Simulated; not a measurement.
An input for the program (CaSnO3 (Megawite)):

```yaml
crystal:
  lattice:
    - [5.681, 0.0, 0.0]
    - [0.0, 7.906, 0.0]
    - [0.0, 0.0, 5.532]
  atoms:
    - { symbol: Ca, position: [0.0509, 0.25, 0.9869] }
    - { symbol: Ca, position: [0.9491, 0.75, 0.0131] }
    - { symbol: Ca, position: [0.4491, 0.75, 0.4869] }
    - { symbol: Ca, position: [0.5509, 0.25, 0.5131] }
    - { symbol: Sn, position: [0.5, 0.0, 0.0] }
    - { symbol: Sn, position: [0.5, 0.5, 0.0] }
    - { symbol: Sn, position: [0.0, 0.0, 0.5] }
    - { symbol: Sn, position: [0.0, 0.5, 0.5] }
    - { symbol: O, position: [0.4615, 0.25, 0.0994] }
    - { symbol: O, position: [0.5385, 0.75, 0.9006] }
    - { symbol: O, position: [0.0385, 0.75, 0.5994] }
    - { symbol: O, position: [0.9615, 0.25, 0.4006] }
    - { symbol: O, position: [0.2981, 0.0514, 0.6992] }
    - { symbol: O, position: [0.7019, 0.5514, 0.3008] }
    - { symbol: O, position: [0.2019, 0.9486, 0.1992] }
    - { symbol: O, position: [0.7981, 0.4486, 0.8008] }
    - { symbol: O, position: [0.7019, 0.9486, 0.3008] }
    - { symbol: O, position: [0.2981, 0.4486, 0.6992] }
    - { symbol: O, position: [0.7981, 0.0514, 0.8008] }
    - { symbol: O, position: [0.2019, 0.5514, 0.1992] }
kpoints:
  mp_grid: { grid: [4, 2, 4] }
  band_path:
    path:
      - [0.0, 0.0, 0.0]
      - [0.5, 0.0, 0.0]
      - [0.5, 0.5, 0.0]
      - [0.0, 0.5, 0.0]
      - [0.0, 0.0, 0.5]
      - [0.5, 0.0, 0.5]
      - [0.5, 0.5, 0.5]
      - [0.0, 0.5, 0.5]
    npoints: 1
hamiltonian:
  xc: hse06
scf:
  occupations: { method: fixed }
  n_extra_bands: 10
output:
  eigenvalues: true
```

```sh
dft run input.yaml --threads 24 --pin off --max-ram 82944MiB --backend cuda --events-out ev --progress --plain --runs-dir out --devices 1 --max-vram 78GiB
```

**Question.** Estimate wall time and host memory on 1 × NVIDIA GB200 (shared by 2 runs) with 24 threads of Arm Neoverse V2, shared host.

It took 17 s; on shared hardware allow 8.7 s to 35 s. Peak host memory was 2.4 GiB. The sizes that set the cost: 4871 plane waves a state, 18 irreducible k points and 12 SCF cycles.

Exact exchange couples every pair of k points and filled bands, so it costs far more than a semilocal run.

[Paths, hosts, dates, memory and timing lines, banners, echoed tables and standing remarks are left out of the program output.]

[Logs are printed without paths, hosts, clocks, repeated set-up lines and the standing remarks that a program may print on its own settings, such as how far it seeks lower states.]

[Runs of the session that timed out or met a known fault of the program may be left out.]

[Cells called generated may have been cut or substituted from an entry of the Crystallography Open Database or the Materials Project.]

[Hosts, paths, dates, database ids (printed as entryN), source tags and the programs' standing remarks are cut or masked in the printed files.]
